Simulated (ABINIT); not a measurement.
# CaS (Oldhamite): changed settings of a GW run in ABINIT

What do changed inputs do to GW on CaS (Oldhamite)?

Main program and level: ABINIT 10.8.3; PBE and many-body steps on it, plane waves.

Most raw output is cut from this account.

The database entry behind the starting cell differs from later determinations by our own check (0.1 to 0.3 % short, probably kX units), so it need not match the best structure at ambient conditions.

### Step 1. Starting point

It takes space group Fm-3m (No. 225, cubic). The conventional cell has a = 5.686 Å, b = 5.686 Å, c = 5.686 Å, α = 90.00°, β = 90.00°, γ = 90.00°. Ca has 6 S at 2.84 Å nearest. Nearest to S lie 6 Ca at 2.84 Å. Farther neighbours and most contacts between anions are not listed.

The cell and positions come from the Crystallography Open Database and are kept as given unless a step says otherwise.

### Step 2. Screening, 4×4×4 mesh, 180 bands, screening to 217.7 eV

This step: ABINIT 10.8.3; RPA screening on PBE, plane waves, norm-conserving pseudopotentials.

The RPA dielectric matrix is built and inverted for each q.

run.abi

```
acell 3*1.0 Angstrom
rprim 
  -0.000000000000 2.843000000000 2.843000000000
  2.843000000000 0.000000000000 2.843000000000
  2.843000000000 2.843000000000 0.000000000000
ntypat 2
znucl 20 16
natom 2
typat 1 2
xred 
  0.000000000000 0.000000000000 0.000000000000
  0.500000000000 0.500000000000 0.500000000000
pp_dirpath "pseudos"
pseudos "Ca.upf, S.upf"
ecut 28
ngkpt 4 4 4
nshiftk 1
shiftk 0 0 0
kptopt 1
chksymbreak 0
istwfk *1
occopt 1
irdwfk 1
optdriver 3
nband 180
ecuteps 8
inclvkb 2
awtr 1
symchi 1
indata_prefix "in"
outdata_prefix "out"
tmpdata_prefix "tmp"
```

Run with:

```bash
OMP_NUM_THREADS=1 mpirun -n 8 abinit run.abi > log
```

Run time: 10 s. Hardware: 8 MPI ranks of AMD EPYC 9R45, shared host; peak memory 1.4 GiB.

Numbers from this step:

* ε∞ with local fields, on this mesh, along the program's q direction: 5.040
* the same without local fields: 5.905
* plasma frequency: 21.91 eV
* plane waves in the screening matrix: 331

Local fields lower ε∞ by 15 %. On a Γ-centred mesh this coarse the value itself is usually too large, while a short band sum pulls it down.

### Step 3. Base

The self-energy is evaluated for the states that the input lists, and the levels follow from it, in one-shot runs by the linearised quasiparticle equation.

This step: G0W0 on PBE, plane waves, norm-conserving pseudopotentials.

Edit run.abi of step 2 so:

```diff
@@ -23,8 +23,17 @@
 irdwfk 1
-optdriver 3
+optdriver 4
 nband 180
+gwcalctyp 0
+ecutsigx 28
+symsigma 1
+nkptgw 2
+kptgw 
+  0.0000000000 0.0000000000 0.0000000000
+  0.5000000000 0.5000000000 0.0000000000
+bdgw 
+  6 11
+  7 10
 ecuteps 8
-inclvkb 2
-awtr 1
-symchi 1
+irdscr 1
+ppmodel 1
 indata_prefix "in"
```

The job ended after 9.5 s (8 MPI ranks; peak memory 1.6 GiB).

Numbers from this step:

| Item | Value |
| --- | --- |
| G0W0 gap on the points computed | 4.262 eV |
| starting gap on the mesh | 2.353 eV |
| k of the valence top | 0, 0, 0 |
| k of the conduction bottom | 0.5, 0.5, 0 |
| Z at the valence top | 0.782 |
| Z at the conduction bottom | 0.818 |
| least direct G0W0 gap on the computed points | 5.155 eV |

The gap on the mesh goes from 2.35 eV to 4.26 eV, a correction of +1.91 eV.

### Step 4. Smaller part of the screening matrix

Edit run.abi of step 3 so:

```diff
@@ -35,3 +35,3 @@
   7 10
-ecuteps 8
+ecuteps 2
 irdscr 1
```

Elapsed: 2.5 s, on 8 MPI ranks; peak memory 0.14 GiB; 18 s of CPU time.

This step gave:

```yaml
g0w0_gap_on_the_points_computed: 3.964 eV
starting_gap_on_the_mesh: 2.353 eV
k_of_the_valence_top: 0, 0, 0
k_of_the_conduction_bottom: 0.5, 0.5, 0
z_at_the_valence_top: 0.792
z_at_the_conduction_bottom: 0.821
least_direct_g0w0_gap_on_the_computed_points: 4.895 eV
```

### Step 5. No symmetry in the self-energy

Edit run.abi of step 4 so:

```diff
@@ -27,3 +27,3 @@
 ecutsigx 28
-symsigma 1
+symsigma 0
 nkptgw 2
@@ -35,3 +35,3 @@
   7 10
-ecuteps 2
+ecuteps 8
 irdscr 1
```

It took 49 s on 8 MPI ranks; peak memory 1.6 GiB.

Numbers from this step:

```yaml
g0w0_gap_on_the_points_computed: 4.262 eV
starting_gap_on_the_mesh: 2.353 eV
k_of_the_valence_top: 0, 0, 0
k_of_the_conduction_bottom: 0.5, 0.5, 0
least_direct_g0w0_gap_on_the_computed_points: 5.154 eV
```

Against G0W0 in ABINIT (4×4×4 mesh, 180 bands, screening to 217.7 eV, Godby-Needs plasmon pole), the gap moves by +0.000 eV.

### Step 6. Fewer bands in the self-energy

Edit run.abi of step 5 so:

```diff
@@ -24,6 +24,6 @@
 optdriver 4
-nband 180
+nband 14
 gwcalctyp 0
 ecutsigx 28
-symsigma 0
+symsigma 1
 nkptgw 2
```

Run with:

```bash
OMP_NUM_THREADS=1 mpirun -n 7 abinit run.abi > log
```

It took 2.7 s on 7 MPI ranks; peak memory 0.2 GiB; 17 s of CPU time.

Numbers from this step:

```yaml
g0w0_gap_on_the_points_computed: 3.691 eV
starting_gap_on_the_mesh: 2.353 eV
k_of_the_valence_top: 0, 0, 0
k_of_the_conduction_bottom: 0.5, 0.5, 0
z_at_the_valence_top: 0.812
z_at_the_conduction_bottom: 0.841
least_direct_g0w0_gap_on_the_computed_points: 4.731 eV
```

### Step 7. Exchange cutoff

Edit run.abi of step 6 so:

```diff
@@ -24,5 +24,5 @@
 optdriver 4
-nband 14
+nband 180
 gwcalctyp 0
-ecutsigx 28
+ecutsigx 4.2
 symsigma 1
```

Run with:

```bash
OMP_NUM_THREADS=1 mpirun -n 8 abinit run.abi > log
```

The job ended after 3.2 s (8 MPI ranks; peak memory 1.1 GiB).

This step gave:

- G0W0 gap on the points computed: 4.454 eV
- starting gap on the mesh: 2.353 eV
- k of the valence top: 0, 0, 0
- k of the conduction bottom: 0.5, 0.5, 0
- Z at the valence top: 0.784
- Z at the conduction bottom: 0.819
- least direct G0W0 gap on the computed points: 5.328 eV

### Step 8. Broadening of the poles

Edit run.abi of step 7 so:

```diff
@@ -26,3 +26,3 @@
 gwcalctyp 0
-ecutsigx 4.2
+ecutsigx 28
 symsigma 1
@@ -38,2 +38,3 @@
 ppmodel 1
+zcut 0.01 eV
 indata_prefix "in"
```

Run time: 9.3 s. Hardware: 8 MPI ranks; peak memory 1.6 GiB.

Numbers from this step:

* G0W0 gap on the points computed: 4.262 eV
* starting gap on the mesh: 2.353 eV
* k of the valence top: 0, 0, 0
* k of the conduction bottom: 0.5, 0.5, 0
* least direct G0W0 gap on the computed points: 5.155 eV

Against G0W0 in ABINIT (4×4×4 mesh, 180 bands, screening to 217.7 eV, Godby-Needs plasmon pole), the gap moves by +0.000 eV.

### Step 9. Unknown plasmon-pole model

Edit run.abi of step 8 so:

```diff
@@ -37,4 +37,3 @@
 irdscr 1
-ppmodel 1
-zcut 0.01 eV
+ppmodel 7
 indata_prefix "in"
```

It took 1.7 s on 8 MPI ranks; peak memory 0.14 GiB.

The run stopped with an error after 1.7 s.

The program's words: Wrong ppm%model: 7

The fault put into this input: unknown plasmon-pole model.

### Step 10. The runs together

Times are wall times on the hardware named with each run, good to a factor of about two. A run's time includes the screening step that it read.

| run | mesh | bands | screening cutoff (eV) | DFT gap (eV) | gap on the mesh (eV) | direct (eV) | ε∞ used | time |
| --- | --- | --- | --- | --- | --- | --- | --- | --- |
| base | 4×4×4 | 180 | 217.7 | 2.353 | 4.262 | 5.155 | 5.04 | 20 s |
| smaller part of the screening matrix | 4×4×4 | 180 | 54.4 | 2.353 | 3.964 | 4.895 | 5.04 | 13 s |
| no symmetry in the self-energy | 4×4×4 | 180 | 217.7 | 2.353 | 4.262 | 5.154 | 5.04 | 59 s |
| fewer bands in the self-energy | 4×4×4 | 14 | 217.7 | 2.353 | 3.691 | 4.731 | 5.04 | 13 s |
| exchange cutoff | 4×4×4 | 180 | 217.7 | 2.353 | 4.454 | 5.328 | 5.04 | 13 s |
| broadening of the poles | 4×4×4 | 180 | 217.7 | 2.353 | 4.262 | 5.155 | 5.04 | 19 s |

### Step 11. Results

| Item | Value |
| --- | --- |
| base | 4.262 eV |
| smaller part of the screening matrix | 3.964 eV |
| no symmetry in the self-energy | 4.262 eV |
| fewer bands in the self-energy | 3.691 eV |
| exchange cutoff | 4.454 eV |
| broadening of the poles | 4.262 eV |
| known limits | not at the basis limit; coarse k mesh |

Smaller part of the screening matrix: −0.298 eV against base (keys changed: ecuteps). No symmetry in the self-energy: no change against base (keys changed: symsigma). Fewer bands in the self-energy: −0.571 eV against base (keys changed: nband). Exchange cutoff: +0.192 eV against base (keys changed: ecutsigx). Broadening of the poles: no change against base (keys changed: zcut). Bands and cutoff are finite, so the gap is not at the basis limit. The miss can reach some tenths of an eV and take either sign; the mesh is an error of its own. In the G0W0 runs levels were corrected at 2 k points alone, so a gap called «on the mesh» is the least over those, and an edge elsewhere would be missed. The 4×4×4 mesh is coarse for this cell, which bears on the long-range parts of exchange and screening.

[Paths, hosts, dates, memory and timing lines, banners, echoed tables and standing remarks are left out of the program output.]

[Logs are printed without paths, hosts, clocks, repeated set-up lines and the standing remarks that a program may print on its own settings, such as how far it seeks lower states.]

[Runs of the session that timed out or met a known fault of the program may be left out.]

[Hosts, paths, dates, database ids (printed as entryN), source tags and the programs' standing remarks are cut or masked in the printed files.]

[G0W0 gaps are taken among the corrected bands and points alone; a level outside them can change the order at an edge.]

[Where the unnamed code stands beside ABINIT at settings called matched, ABINIT's density can come from a denser mesh and the files from another edition; pairs whose starting gaps differed by over 0.03 eV were left out, so agreement reads better than it is.]
